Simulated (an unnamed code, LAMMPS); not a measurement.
# Amorphous polythiophene (as short chains C26S6H18) at 400 K (200 atoms): cheaper and dearer calculations compared

One fixed geometry of amorphous polythiophene (as short chains C26S6H18) at 400 K (200 atoms) is solved on a ladder of settings. A setting counts as converged where the r.m.s. difference of forces stays under 1 % of the r.m.s. force.

Main program and level: unnamed code; Kohn-Sham DFT, PBE+D4, PAW (set soft_2), plane waves.

This is a report of a sequence of runs, with most program output left out.

### 1. Starting point

The cell holds 200 atoms: 104 C, 24 S and 72 H. Cell: a = 13.940 Å, b = 13.940 Å, c = 13.940 Å, α = 90.0°, β = 90.0°, γ = 90.0°. 4 polythiophene chains of 6 units with methyl end groups placed at random, at 1.28 g/cm³; overlaps pushed apart, then 20 ps at 800 K with MMFF94 bonds, angles, torsions, charges and radii (Halgren, J. Comput. Chem. 17, 490 (1996)) in harmonic and 12-6 forms. Snapshot after 30 ps at 400 K and fixed volume.

Limits known from the start: The network of contacts between molecules at the start is that of the classical potential that made the cell, and needn't be the one that DFT or experiment would give. The density was typed from a rule of thumb and may lie off the real one at this temperature. Sampling is at Γ alone, for a cell whose shortest periodic width is 14 Å.

### 2. Making the structure

A classical potential supplies the starting structure, since it reaches far longer times than DFT.

This step: classical MD, MMFF94 bonds, angles, torsions, charges and radii (Halgren, J. Comput. Chem. 17, 490 (1996)) in harmonic and 12-6 forms; charges of ions scaled by 0.8 (LAMMPS 22 Jul 2025 - Update 4).

in.lmp

```
# amorphous polythiophene
units real
atom_style full
boundary p p p
bond_style harmonic
angle_style harmonic
dihedral_style opls
improper_style harmonic
special_bonds lj 0 0 0.5 coul 0 0 0.75
read_data data.lmp
neigh_modify delay 0 every 1 check yes one 4000
comm_modify cutoff 12.0
timestep 0.5
thermo_style custom step time temp pe press density
thermo_modify norm yes
# push overlapping molecules apart
pair_style soft 2.6
pair_coeff * * 0.0
variable a equal ramp(1,60)
fix ad all adapt 1 pair soft a * * v_a
velocity all create 800 191439 mom yes dist gaussian
fix lim all nve/limit 0.03
fix lan all langevin 800 800 50 191440 zero yes
thermo 1000
run 3000 post no
unfix ad
pair_style lj/cut/coul/long 9.0
pair_modify mix arithmetic tail yes
pair_coeff 1 1 0.0678 3.3680   # C
pair_coeff 2 2 0.0678 3.5860   # C
pair_coeff 3 3 0.2681 3.7370   # S
pair_coeff 4 4 0.0216 2.5400   # H
kspace_style pppm 1.0e-4
thermo 100
# [... 16 lines left out ...]
compute msd all msd com yes
thermo 7500
fix md all nvt temp 400 400 100
run 30000 post no
print "== T400: mean square displacement over the hold $(c_msd[4]:%.2f) A^2"
unfix md
uncompute msd
write_dump all custom T400.dump id type xs ys zs modify sort id
```

Launch:

```
$ lmp -in in.lmp -log none -nocite
```

The input also reads data.lmp (atoms, bonds and types; not printed here).

### 3. Plane-wave single point

This run is the reference for what follows, at a cutoff of 420 eV.

input.yaml

```yaml
crystal:
  lattice:
    - [13.93957, 0.0, 0.0]
    - [0.0, 13.93957, 0.0]
    - [0.0, 0.0, 13.93957]
  atoms:
    - { symbol: C, position: [0.1154, 0.49245, 0.96148] }
    - { symbol: C, position: [0.02775, 0.5472, 0.94603] }
    - { symbol: C, position: [0.93305, 0.52417, 0.96668] }
    - { symbol: C, position: [0.86858, 0.60621, 0.96241] }
    - { symbol: C, position: [0.9128, 0.68341, 0.92577] }
    - { symbol: S, position: [0.03108, 0.66028, 0.90004] }
    - { symbol: C, position: [0.86922, 0.77488, 0.90908] }
    - { symbol: C, position: [0.77727, 0.80848, 0.93557] }
    - { symbol: C, position: [0.7589, 0.89768, 0.89187] }
    - { symbol: C, position: [0.83014, 0.9347, 0.8338] }
    - { symbol: S, position: [0.93117, 0.87383, 0.85726] }
    - { symbol: C, position: [0.82959, 0.02001, 0.78231] }
    - { symbol: C, position: [0.74701, 0.05732, 0.73978] }
    - { symbol: C, position: [0.76615, 0.14101, 0.68709] }
    - { symbol: C, position: [0.85966, 0.17164, 0.69193] }
    - { symbol: S, position: [0.93026, 0.0939, 0.76271] }
    - { symbol: C, position: [0.90191, 0.24524, 0.63531] }
    - { symbol: C, position: [0.87412, 0.27185, 0.54189] }
    - { symbol: C, position: [0.9248, 0.3502, 0.50677] }
    - { symbol: C, position: [0.99048, 0.38518, 0.56658] }
    - { symbol: S, position: [0.9793, 0.32807, 0.67575] }
    - { symbol: C, position: [0.04777, 0.47128, 0.55757] }
    - { symbol: C, position: [0.02654, 0.55457, 0.50235] }
    - { symbol: C, position: [0.07431, 0.63741, 0.53667] }
    - { symbol: C, position: [0.14004, 0.61456, 0.60423] }
    - { symbol: S, position: [0.15002, 0.49228, 0.62011] }
    - { symbol: C, position: [0.197, 0.6796, 0.66246] }
    - { symbol: C, position: [0.22811, 0.66841, 0.75687] }
    - { symbol: C, position: [0.28674, 0.74558, 0.79402] }
    - { symbol: C, position: [0.30152, 0.81087, 0.71788] }
    - { symbol: S, position: [0.22521, 0.79378, 0.62661] }
    - { symbol: C, position: [0.37802, 0.88755, 0.72028] }
    [... 162 atom lines left out ...]
    - { symbol: H, position: [0.54796, 0.37269, 0.83855] }
    - { symbol: H, position: [0.38961, 0.32221, 0.76046] }
    - { symbol: H, position: [0.22295, 0.25345, 0.78734] }
    - { symbol: H, position: [0.15257, 0.09155, 0.91272] }
    - { symbol: H, position: [0.16749, 0.05592, 0.79017] }
    - { symbol: H, position: [0.22361, 0.98195, 0.88111] }
kpoints:
  mp_grid: { grid: [1, 1, 1] }
hamiltonian:
  xc: pbe
  dispersion: d4
scf:
  occupations: { method: fixed }
output:
  forces: true
  stress: true
  populations: true
  dos:
    method: { smearing: { sigma: 0.08 } }
    de: 0.1
    projected: { site_lists: { C: [C], H: [H], S: [S] } }
  eigenvalues: true
  write_density: true
  write_potential: true
  volumetric_format: npy
  elf: true
```

Launch:

```
$ dft run input.yaml --threads 8 --pin off --max-ram 15872MiB --backend cpu --events-out ev --progress --plain --runs-dir out
```

It took 21 s on 8 threads of Intel Xeon Platinum 8488C (Sapphire Rapids), shared host; peak memory 3.8 GiB; 2.6 min of CPU time.

The program notes that the exchange-correlation potential is rough where the density is thin.

Read from the output:

```
free energy                                      : -48885.4801 eV
free energy per atom                             : -244.4274 eV/atom
SCF cycles                                       : 11
pressure                                         : 1.368 GPa
r.m.s. force component                           : 1.075 eV/Å
longest force                                    : 4.986 eV/Å
Fermi energy                                     : 1.737 eV
gap (highest filled to lowest empty level) : 1.267 eV
spilling of the projection                       : 0.01274
```

The r.m.s. force component of 1.1 eV/Å and the pressure of 1.4 GPa set the scale for the differences below.

### 4. Functional r2SCAN+D4 (500 eV)

The meta-GGA r2SCAN uses the kinetic energy density as well as the density and its gradient. Besides, the parameters of the dispersion term change with the functional and the cutoff goes from 420 to 500 eV.

This step: Kohn-Sham DFT, r2SCAN+D4, PAW (set soft_2), plane waves (unnamed code).

input.yaml, the sections that differ from step 3:

```yaml
hamiltonian:
  xc: r2scan
  dispersion: d4
output:
  forces: true
  stress: true
  populations: true
  dos:
    method: { smearing: { sigma: 0.1 } }
    de: 0.1
    projected: { site_lists: { C: [C], H: [H], S: [S] } }
  eigenvalues: true
# crystal, kpoints, scf: as in step 3
```

Elapsed: 47 s, on 8 threads; peak memory 8 GiB.

Forces differ from the reference by 114 meV/Å r.m.s., 11 % of their size; the pressure by -1.3 GPa and the gap by +0.098 eV. It took 47 s and 11 cycles; the reference's time can't be set against it, since the two runs asked for unlike analyses.

### 5. Support functions low

The cell is solved in localised support functions.

This step: Kohn-Sham DFT, PBE+D4, PAW (set soft_2), localised support functions (low) (unnamed code).

input.yaml, the sections that differ from step 4:

```yaml
hamiltonian:
  xc: pbe
  dispersion: d4
scf:
  occupations: { method: fixed }
  eigensolver: { kind: { support_functions: { accuracy: low } } }
  max_iter: 150
output:
  forces: true
  stress: true
  populations: true
  dos:
    method: { smearing: { sigma: 0.15 } }
    de: 0.1
    projected: { site_lists: { C: [C], H: [H], S: [S] } }
  eigenvalues: true
# crystal, kpoints: as in step 4
```

Run time: 62 s. Hardware: 8 threads; peak memory 4.1 GiB; 7.9 min of CPU time.

The program notes that the band table was not solved further than the SCF left it and it switched symmetry off.

Keys that differ from the reference: support_functions.accuracy = "low" and scf.max_iter = 150.

Forces differ from the reference by 4.2 meV/Å r.m.s., 0.39 % of their size, within a tolerance of 1 %; the energy by -3.1 meV/atom. It took 62 s and 12 cycles; the reference's time can't be set against it, since the two runs asked for unlike analyses.

### 6. Functional revPBE+D4

This functional strengthens the gradient correction of exchange, which tends to weaken binding against PBE. Besides, the parameters of the dispersion term change with the functional.

This step: Kohn-Sham DFT, revPBE+D4, PAW (set soft_2), plane waves (unnamed code).

Changes to input.yaml since step 5:

```diff
@@ -10,3 +10,3 @@
 hamiltonian:
-  xc: pbe
+  xc: revpbe
   dispersion: d4
@@ -14,4 +14,2 @@
   occupations: { method: fixed }
-  eigensolver: { kind: { support_functions: { accuracy: low } } }
-  max_iter: 150
 output:
```

Run time: 20 s. Hardware: 8 threads; peak memory 3.8 GiB.

Forces differ from the reference by 65 meV/Å r.m.s., 6.0 % of their size; the pressure by +0.22 GPa and the gap by +0.012 eV.

### 7. Support functions high

This step: Kohn-Sham DFT, PBE+D4, PAW (set soft_2), localised support functions (high) (unnamed code).

input.yaml, the sections that differ from step 6:

```yaml
hamiltonian:
  xc: pbe
  dispersion: d4
scf:
  occupations: { method: fixed }
  eigensolver: { kind: { support_functions: { accuracy: high } } }
  max_iter: 150
output:
  forces: true
  stress: true
  populations: true
  dos:
    method: { smearing: { sigma: 0.08 } }
    de: 0.1
    projected: { site_lists: { C: [C], H: [H], S: [S] } }
  eigenvalues: true
# crystal, kpoints: as in step 6
```

Wall time 3.2 min (8 threads); peak memory 9.7 GiB; 25 min of CPU time.

Keys that differ from the reference: support_functions.accuracy = "high" and scf.max_iter = 150.

Forces differ from the reference by 4.1 meV/Å r.m.s., 0.38 % of their size, within a tolerance of 1 %; the energy by -3.1 meV/atom. It took 3.2 min and 18 cycles; the reference's time can't be set against it, since the two runs asked for unlike analyses.

### 8. Dispersion D3(BJ)

One dispersion term is swapped for another; the reference holds D4. Such a term doesn't depend on the density, so the levels stay.

This step: Kohn-Sham DFT, PBE+D3(BJ), PAW (set soft_2), plane waves (unnamed code).

input.yaml, the sections that differ from step 7:

```yaml
hamiltonian:
  xc: pbe
  dispersion: d3bj
scf:
  occupations: { method: fixed }
output:
  forces: true
  stress: true
  populations: true
  dos:
    method: { smearing: { sigma: 0.1 } }
    de: 0.1
    projected: { site_lists: { C: [C], H: [H], S: [S] } }
  eigenvalues: true
# crystal, kpoints: as in step 7
```

Wall time 19 s (8 threads); peak memory 3.8 GiB.

Forces differ from the reference by 27 meV/Å r.m.s., 2.5 % of their size; the pressure by +0.26 GPa.

### 9. Cutoff 250 eV

The basis is cut, and this run measures the price in accuracy. It goes from 420 to 250 eV.

This step: Kohn-Sham DFT, PBE+D4, PAW (set soft_2), plane waves (unnamed code).

input.yaml, the sections that differ from step 8:

```yaml
hamiltonian:
  xc: pbe
  dispersion: d4
output:
  forces: true
  stress: true
  populations: true
  dos:
    method: { smearing: { sigma: 0.15 } }
    de: 0.1
    projected: { site_lists: { C: [C], H: [H], S: [S] } }
  eigenvalues: true
basis:
  ecutwfc: "250 eV"
# crystal, kpoints, scf: as in step 8
```

It took 11 s on 8 threads; peak memory 2 GiB.

The program notes that the cutoff lies under the one recommended for these potentials.

Forces differ from the reference by 244 meV/Å r.m.s., 23 % of their size, far over a tolerance of 1 %; the energy by +310 meV/atom and the pressure by +2.4 GPa. The setting is coarser than the default on purpose.

### 10. A run with a doubtful setting

A doubtful change is made on purpose, to see how the program answers.

This step: Kohn-Sham DFT, PBE+D4, PAW (set soft_2), localised support functions (low), truncated density matrix (unnamed code).

input.yaml, the sections that differ from step 9:

```yaml
scf:
  occupations: { method: fixed }
  eigensolver:
    kind:
      support_functions: { accuracy: low, density_matrix: { truncated: {} } }
  max_iter: 50
output:
  forces: true
  eigenvalues: true
  populations: true
# crystal, kpoints, hamiltonian: as in step 9
# basis: removed
```

The job ended after 0.03 s (8 threads; peak memory 0.044 GiB).

The run ended with an error.

The program's message: “Error: 2 input errors — fix all and re-run”

The fault in the input: levels asked of a truncated density matrix (support_functions.accuracy = "low" and support_functions.density_matrix.truncated = {}). The fix is to ask for no levels or populations, or keep the full density matrix.

### 11. Another setting: basis.ecutrho_ratio = 12 and scf.convergence.dr2_threshold = 1e-09

Changed here: basis.ecutrho_ratio = 12 and scf.convergence.dr2_threshold = 1e-09.

This step: Kohn-Sham DFT, PBE+D4, PAW (set soft_2), plane waves (unnamed code).

input.yaml, the sections that differ from step 10:

```yaml
scf:
  occupations: { method: fixed }
  convergence: { dr2_threshold: 1.0e-09 }
output:
  forces: true
  stress: true
  populations: true
  dos:
    method: { smearing: { sigma: 0.15 } }
    de: 0.1
    projected: { site_lists: { C: [C], H: [H], S: [S] } }
  eigenvalues: true
basis:
  ecutrho_ratio: 12
# crystal, kpoints, hamiltonian: as in step 10
```

It took 30 s on 8 threads; peak memory 6.3 GiB; 3.7 min of CPU time.

Forces differ from the reference by 0.01 meV/Å r.m.s., 9.0e-4 % of their size, well within a tolerance of 1 %. It took 30 s and 13 cycles; the reference's time can't be set against it, since the two runs asked for unlike analyses.

### 12. What each setting buys

Differences are against the plane-wave reference (Kohn-Sham DFT, PBE+D4, PAW (set soft_2), plane waves), whose r.m.s. force component is 1.07 eV/Å. Energies are set beside the reference only for runs with its functional, potentials and electron count. The program adds a Pulay correction for the finite basis to its stress, so pressure follows the cutoff otherwise than in a code without one. Times are for 8 threads of Intel Xeon Platinum 8488C (Sapphire Rapids), shared host. The reference's time includes ELF and grids, which some other runs skip.

```csv
run,"Δ force, r.m.s. (meV/Å)",share of r.m.s. force (%),Δ energy (meV/atom),Δ pressure (GPa),Δ gap (eV),cycles,time,host memory (GiB)
reference,-,-,-,-,-,11,21 s,3.8
functional r2SCAN+D4 (500 eV),114,10.6,-,-1.32,0.0979,11,47 s,8.0
support functions low,4.21,0.392,-3.06,-0.0158,2.0e-4,12,62 s,4.1
functional revPBE+D4,64.6,6.01,-,0.222,0.0117,11,20 s,3.8
support functions high,4.12,0.383,-3.09,-0.0185,-1.0e-4,18,3.2 min,9.7
dispersion D3(BJ),27.3,2.54,-,0.255,0,11,19 s,3.8
cutoff 250 eV,244,22.7,310,2.45,0.0035,11,11 s,2.0
basis.ecutrho_ratio = 12 and scf.convergence.dr2_threshold = 1e-09,0.01,9.0e-4,-0.0033,1.0e-4,0,13,30 s,6.3
```

(Part 1 of 2 ends here.)

[Logs are printed without paths, hosts, clocks, repeated set-up lines and the standing remarks that a program may print on its own settings, such as how far it seeks lower states.]

[Hosts, paths, dates, database ids (printed as entryN), source tags and the programs' standing remarks are cut or masked in the printed files.]

[The MMFF94 radii named for the starting cell were scaled by 0.96; in molecules described by MMFF94, hydrogen bound to N, O or S took a small fixed 12-6 site in their place.]
